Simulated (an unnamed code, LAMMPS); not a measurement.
**ionic liquid ethylpyridinium Br- with water at 450 K (195 atoms): close-ups with forces and charges**

Density of this cell: 1.42 g/cm³. The cell holds 195 atoms: 63 C, 9 N, 106 H, 8 O and 9 Br. Cell: a = 12.890 Å, b = 12.890 Å, c = 12.890 Å, α = 90.0°, β = 90.0°, γ = 90.0°. 9 ethylpyridinium, 9 Br-, 8 H2O placed at random, at 1.42 g/cm³; overlaps pushed apart, then 10 ps at 700 K with Joung-Cheatham ions (J. Phys. Chem. B 112, 9020 (2008)); MMFF94 bonds, angles, torsions, charges and radii (Halgren, J. Comput. Chem. 17, 490 (1996)) in harmonic and 12-6 forms; SPC/E water (Berendsen, Grigera and Straatsma, J. Phys. Chem. 91, 6269 (1987)); charges of ions scaled by 0.8. Snapshot after 30 ps at 450 K and fixed volume.

Computed with the unnamed code: Kohn-Sham DFT, PBE+D4, PAW (set soft_2), plane waves; cutoff 420 eV, Γ point, gaussian smearing of 0.05 eV. Geometry: the geometry as built.

The whole cell was solved; only parts of it are printed.

A closer look about C77, which bears the longest force: 22 atoms, nearest first, numbered in the order of the input, with positions taken from that point.

| atom | x | y | z | distance (Å) | bonds | Löwdin charge (e) | Fx | Fy | Fz (eV/Å) |
| --- | --- | --- | --- | --- | --- | --- | --- | --- | --- |
| C77 | 0.00 | 0.00 | 0.00 | 0.00 | 3 | -0.09 | -0.07 | -5.27 | 2.45 |
| H87 | 0.40 | -0.16 | 1.00 | 1.09 | 1 | 0.22 | 0.28 | 0.45 | -0.28 |
| C78 | -0.20 | 1.14 | -0.58 | 1.29 | 3 | -0.08 | 0.33 | 5.34 | -0.76 |
| C76 | -0.53 | -1.14 | -0.61 | 1.40 | 3 | 0.06 | -0.01 | 0.98 | -1.19 |
| H88 | 0.20 | 2.02 | -0.11 | 2.03 | 1 | 0.22 | 0.06 | 0.44 | 0.26 |
| H86 | -0.58 | -2.14 | -0.27 | 2.23 | 1 | 0.24 | 0.23 | -0.85 | 0.83 |
| N75 | -1.03 | -1.00 | -1.85 | 2.34 | 3 | 0.11 | -0.67 | -1.77 | 0.83 |
| C79 | -0.85 | 1.28 | -1.79 | 2.36 | 3 | -0.11 | 0.58 | 2.46 | -1.12 |
| C80 | -1.14 | 0.19 | -2.47 | 2.72 | 3 | 0.01 | -1.10 | -1.84 | 0.04 |
| H167 | 2.84 | 0.20 | 1.17 | 3.07 | 1 | 0.38 | 0.19 | -0.89 | -0.65 |
| H143 | -1.53 | 0.21 | 2.79 | 3.19 | 1 | 0.22 | -0.35 | 0.71 | 0.23 |
| H168 | 2.94 | -1.22 | 0.37 | 3.20 | 1 | 0.38 | 0.16 | 0.88 | 1.00 |
| H16 | 2.22 | -0.25 | -2.33 | 3.23 | 1 | 0.21 | 0.84 | 0.25 | 0.18 |
| C133 | -1.38 | 1.31 | 2.73 | 3.32 | 3 | -0.10 | -0.33 | -0.48 | 0.00 |
| O184 | 2.53 | 1.93 | 1.09 | 3.36 | 2 | -0.74 | -0.22 | -0.50 | 0.01 |
| H89 | -1.02 | 2.20 | -2.40 | 3.41 | 1 | 0.22 | 0.37 | -0.16 | 1.16 |
| C134 | -2.12 | 2.01 | 1.78 | 3.42 | 3 | -0.01 | 0.91 | 0.24 | 0.74 |
| O166 | 3.16 | -0.74 | 1.22 | 3.47 | 2 | -0.72 | -0.30 | -0.34 | -0.61 |
| H144 | -2.93 | 1.62 | 1.19 | 3.55 | 1 | 0.22 | -0.27 | -0.66 | -0.27 |
| C74 | -1.56 | -2.21 | -2.54 | 3.71 | 4 | -0.18 | 1.60 | 1.17 | -1.21 |
| H36 | 1.63 | -2.82 | 1.86 | 3.75 | 1 | 0.23 | -0.52 | 0.03 | 0.70 |
| H35 | 1.34 | -0.66 | 3.44 | 3.76 | 1 | 0.22 | 1.02 | -0.22 | -0.41 |

The column of bonds counts only the pairs H-C within 1.34 Å, H-O within 1.21 Å, C-C within 1.85 Å, C-N within 1.79 Å; other neighbours, such as metal atoms beside each other in a compound, aren't counted, and periodic images can show an atom twice.

Local excerpt of 22 atoms (numbers count through the whole input) about O172, one of the 8 O atoms; x, y, z are measured from there.

| atom | x | y | z | distance (Å) | bonds | Löwdin charge (e) | Fx | Fy | Fz (eV/Å) |
| --- | --- | --- | --- | --- | --- | --- | --- | --- | --- |
| O172 | 0.00 | 0.00 | 0.00 | 0.00 | 2 | -0.74 | -0.03 | 0.17 | 0.65 |
| H173 | 0.07 | 0.38 | -0.92 | 1.00 | 1 | 0.38 | 0.52 | -0.20 | 0.31 |
| H174 | 0.49 | 0.60 | 0.64 | 1.00 | 1 | 0.35 | -0.17 | -0.11 | -0.80 |
| H164 | 0.15 | -1.42 | 1.26 | 1.91 | 1 | 0.39 | 0.26 | -0.78 | 0.19 |
| H72 | -2.31 | 0.01 | -1.02 | 2.53 | 1 | 0.24 | 0.66 | -0.15 | 0.37 |
| H67 | -1.81 | -1.90 | -0.09 | 2.62 | 1 | 0.23 | -0.66 | 0.57 | 0.03 |
| O175 | 0.31 | 0.67 | -2.58 | 2.68 | 2 | -0.70 | 0.29 | 0.05 | -0.05 |
| O163 | 0.08 | -2.29 | 1.75 | 2.88 | 2 | -0.75 | 0.41 | -0.10 | -0.10 |
| H82 | -0.93 | 2.57 | -1.25 | 3.00 | 1 | 0.22 | -0.44 | -1.00 | -1.31 |
| H83 | 0.59 | 2.92 | -0.49 | 3.02 | 1 | 0.19 | -0.28 | 0.15 | 0.49 |
| H176 | -0.23 | 0.09 | -3.19 | 3.20 | 1 | 0.36 | 0.50 | 0.43 | -0.19 |
| H64 | -0.64 | -2.04 | -2.46 | 3.26 | 1 | 0.21 | 0.72 | 2.08 | -0.90 |
| H85 | -1.54 | 2.72 | 1.11 | 3.31 | 1 | 0.23 | 0.38 | -0.55 | 1.07 |
| Br195 | 2.12 | 1.93 | 1.70 | 3.34 | 0 | -0.71 | 0.08 | 0.22 | 0.14 |
| H177 | 1.19 | 0.89 | -3.00 | 3.35 | 1 | 0.37 | -0.86 | -0.38 | -0.19 |
| C73 | -0.42 | 3.30 | -0.70 | 3.40 | 4 | -0.45 | 0.12 | 0.76 | 0.32 |
| H27 | -0.46 | 1.63 | 2.96 | 3.41 | 1 | 0.17 | 0.00 | -0.34 | 0.88 |
| C56 | -2.23 | -2.44 | -0.94 | 3.44 | 4 | -0.17 | 2.85 | -1.75 | -1.01 |
| O169 | -2.97 | 0.10 | 1.73 | 3.44 | 2 | -0.72 | -0.41 | -0.27 | -0.40 |
| H165 | 0.98 | -2.55 | 2.09 | 3.44 | 1 | 0.36 | -0.67 | 0.91 | -0.21 |
| H29 | -0.80 | -0.01 | 3.36 | 3.46 | 1 | 0.21 | -0.17 | -0.83 | -0.44 |
| H108 | 3.14 | -1.37 | 0.53 | 3.47 | 1 | 0.26 | 0.41 | 0.16 | 0.35 |

The column of bonds counts only the pairs H-C within 1.34 Å, H-O within 1.21 Å, C-C within 1.85 Å, C-N within 1.79 Å; other neighbours, such as metal atoms beside each other in a compound, aren't counted, and periodic images can show an atom twice.

The surroundings of O175, picked at random, nearest first, numbered as they follow in the input and with coordinates relative to it.

| atom | x | y | z | distance (Å) | bonds | Löwdin charge (e) | Fx | Fy | Fz (eV/Å) |
| --- | --- | --- | --- | --- | --- | --- | --- | --- | --- |
| O175 | 0.00 | 0.00 | 0.00 | 0.00 | 2 | -0.70 | 0.29 | 0.05 | -0.05 |
| H176 | -0.54 | -0.58 | -0.61 | 1.00 | 1 | 0.36 | 0.50 | 0.43 | -0.19 |
| H177 | 0.88 | 0.22 | -0.43 | 1.00 | 1 | 0.37 | -0.86 | -0.38 | -0.19 |
| H173 | -0.25 | -0.29 | 1.65 | 1.70 | 1 | 0.38 | 0.52 | -0.20 | 0.31 |
| H82 | -1.24 | 1.90 | 1.33 | 2.63 | 1 | 0.22 | -0.44 | -1.00 | -1.31 |
| O172 | -0.31 | -0.67 | 2.58 | 2.68 | 2 | -0.74 | -0.03 | 0.17 | 0.65 |
| H47 | 1.43 | 2.48 | 0.10 | 2.86 | 1 | 0.22 | 0.03 | 0.41 | -0.03 |
| H64 | -0.95 | -2.71 | 0.11 | 2.87 | 1 | 0.21 | 0.72 | 2.08 | -0.90 |
| H83 | 0.28 | 2.25 | 2.09 | 3.08 | 1 | 0.19 | -0.28 | 0.15 | 0.49 |
| H72 | -2.62 | -0.66 | 1.55 | 3.12 | 1 | 0.24 | 0.66 | -0.15 | 0.37 |
| H174 | 0.17 | -0.07 | 3.22 | 3.22 | 1 | 0.35 | -0.17 | -0.11 | -0.80 |
| Br192 | -1.87 | -1.58 | -2.18 | 3.28 | 0 | -0.72 | -0.09 | 0.14 | -0.51 |
| H99 | 2.98 | 0.83 | 1.18 | 3.31 | 1 | 0.20 | -0.30 | -0.06 | -0.35 |
| C73 | -0.73 | 2.63 | 1.88 | 3.32 | 4 | -0.45 | 0.12 | 0.76 | 0.32 |
| Br194 | 2.47 | 0.78 | -2.24 | 3.42 | 0 | -0.71 | 0.24 | -0.19 | -0.01 |
| C62 | -3.37 | -1.10 | 0.92 | 3.67 | 3 | 0.05 | -0.14 | 3.26 | 0.37 |
| C55 | -1.38 | -3.48 | 0.66 | 3.80 | 4 | -0.45 | -1.62 | -2.49 | 1.28 |
| H81 | -0.65 | 3.57 | 1.28 | 3.85 | 1 | 0.18 | -0.14 | -0.61 | 0.08 |
| C37 | 2.00 | 3.34 | 0.49 | 3.92 | 4 | -0.43 | 2.41 | 0.92 | 0.51 |
| H33 | -2.12 | 2.68 | -2.02 | 3.97 | 1 | 0.23 | -0.46 | 0.23 | 0.45 |
| C23 | -1.36 | 2.70 | -2.77 | 4.10 | 3 | -0.08 | 0.49 | -1.84 | -3.62 |
| C94 | 3.65 | -1.88 | -0.13 | 4.11 | 3 | 0.02 | 0.83 | -0.40 | 0.39 |
| H71 | -4.05 | 0.81 | 0.34 | 4.14 | 1 | 0.23 | -0.37 | 0.00 | 0.44 |
| H67 | -2.12 | -2.57 | 2.49 | 4.15 | 1 | 0.23 | -0.66 | 0.57 | 0.03 |
| C97 | 2.11 | -3.31 | 1.54 | 4.22 | 3 | -0.11 | 0.45 | -1.21 | 0.06 |
| C95 | 2.94 | -2.97 | -0.63 | 4.23 | 3 | -0.11 | 0.15 | 1.50 | 1.55 |
| C98 | 2.89 | -2.30 | 2.06 | 4.23 | 3 | 0.04 | -0.26 | -0.11 | -0.39 |
| N57 | -3.42 | -2.38 | 0.77 | 4.24 | 3 | 0.14 | -1.66 | -1.25 | 1.35 |
| H63 | -0.58 | -4.05 | 1.13 | 4.25 | 1 | 0.18 | -0.20 | -0.25 | 0.16 |
| N93 | 3.72 | -1.65 | 1.22 | 4.25 | 3 | 0.11 | -1.18 | 0.59 | -0.17 |
| H46 | 2.73 | 3.01 | 1.30 | 4.26 | 1 | 0.17 | -1.37 | 0.11 | -0.67 |
| C96 | 2.15 | -3.72 | 0.22 | 4.30 | 3 | -0.06 | 0.92 | 0.91 | 0.53 |
| C91 | 4.06 | 0.82 | 1.16 | 4.30 | 4 | -0.45 | 1.43 | -1.76 | -0.27 |
| C61 | -4.29 | -0.25 | 0.35 | 4.31 | 3 | -0.07 | 0.74 | 1.01 | -0.55 |
| C56 | -2.54 | -3.11 | 1.64 | 4.34 | 4 | -0.17 | 2.85 | -1.75 | -1.01 |
| H164 | -0.16 | -2.09 | 3.84 | 4.37 | 1 | 0.39 | 0.26 | -0.78 | 0.19 |
| H32 | -2.10 | 0.92 | -3.80 | 4.44 | 1 | 0.23 | -0.26 | -0.38 | -0.35 |
| C22 | -1.39 | 1.72 | -3.85 | 4.44 | 3 | 0.03 | 0.69 | 0.68 | 3.00 |
| H45 | 1.43 | 4.19 | 0.85 | 4.51 | 1 | 0.19 | -0.58 | -0.41 | 0.23 |
| C74 | -1.66 | 2.89 | 3.06 | 4.52 | 4 | -0.18 | 1.60 | 1.17 | -1.21 |
| H65 | -1.97 | -4.08 | -0.05 | 4.53 | 1 | 0.19 | 0.91 | -0.34 | -0.31 |
| H104 | 4.33 | -1.25 | -0.72 | 4.56 | 1 | 0.22 | -0.37 | -0.21 | -0.05 |
| H100 | 4.53 | 0.80 | 0.16 | 4.60 | 1 | 0.18 | -0.76 | 0.44 | -0.28 |
| H85 | -1.85 | 2.05 | 3.68 | 4.60 | 1 | 0.23 | 0.38 | -0.55 | 1.07 |
| C24 | -0.35 | 3.63 | -2.89 | 4.65 | 3 | -0.07 | -1.66 | 0.59 | 2.99 |
| H108 | 2.83 | -2.04 | 3.10 | 4.67 | 1 | 0.26 | 0.41 | 0.16 | 0.35 |

The column of bonds counts only the pairs H-C within 1.34 Å, H-O within 1.21 Å, C-C within 1.85 Å, C-N within 1.79 Å; other neighbours, such as metal atoms beside each other in a compound, aren't counted, and periodic images can show an atom twice.

Neighbours are counted within 1.34 Å (H-C), 1.21 Å (H-O), 1.85 Å (C-C), 1.79 Å (C-N).

Length of the force by element and coordination:

| element | coordination | atoms | mean length of the force (eV/Å) | spread | least | most |
| --- | --- | --- | --- | --- | --- | --- |
| Br | all | 9 | 0.351 | 0.200 | 0.121 | 0.824 |
| C | all | 63 | 2.29 | 1.24 | 0.486 | 5.81 |
| C | 3 | 45 | 2.37 | 1.34 | 0.486 | 5.81 |
| C | 4 | 18 | 2.10 | 0.891 | 0.797 | 3.73 |
| H | all | 106 | 1.09 | 0.614 | 0.167 | 4.37 |
| N | all | 9 | 2.58 | 0.902 | 1.33 | 3.98 |
| O | all | 8 | 0.649 | 0.398 | 0.256 | 1.60 |

Löwdin charges by element and coordination (they lack the spilled electrons, 0.034 e an atom on average):

| element | coordination | atoms | mean charge (e) | spread | least | most |
| --- | --- | --- | --- | --- | --- | --- |
| Br | all | 9 | -0.707 | 0.0505 | -0.775 | -0.616 |
| C | all | 63 | -0.117 | 0.150 | -0.474 | 0.0552 |
| C | 3 | 45 | -0.0419 | 0.061 | -0.147 | 0.0552 |
| C | 4 | 18 | -0.305 | 0.141 | -0.474 | -0.147 |
| H | all | 106 | 0.237 | 0.0581 | 0.166 | 0.388 |
| N | all | 9 | 0.110 | 0.0131 | 0.0946 | 0.141 |
| O | all | 8 | -0.726 | 0.0146 | -0.746 | -0.702 |

The force components of 1.1 eV/Å r.m.s. hold both thermal displacement and the mismatch between the potential that made the cell and DFT, above all in bond lengths inside molecules. The network of contacts between molecules at the start is that of the classical potential that made the cell, and needn't be the one that DFT or experiment would give. The density was typed from a rule of thumb and may lie off the real one at this temperature. Only the Γ point is sampled, in a cell whose shortest periodic width is 13 Å. The Löwdin charges lack the electrons that the projection spills, 0.034 e an atom on average.

Cost of the run (unnamed code, SCF and DOS, PBE+D4, H106C63Br9N9O8, 195 atoms, k-mesh 1×1×1, cutoff 420 eV): 26 s of wall time on 8 threads of Arm Neoverse V2, shared host.

[Hosts, paths, dates, database ids (printed as entryN), source tags and the programs' standing remarks are cut or masked in the printed files.]

[The MMFF94 radii named for the starting cell were scaled by 0.96; in molecules described by MMFF94, hydrogen bound to N, O or S took a small fixed 12-6 site in their place.]
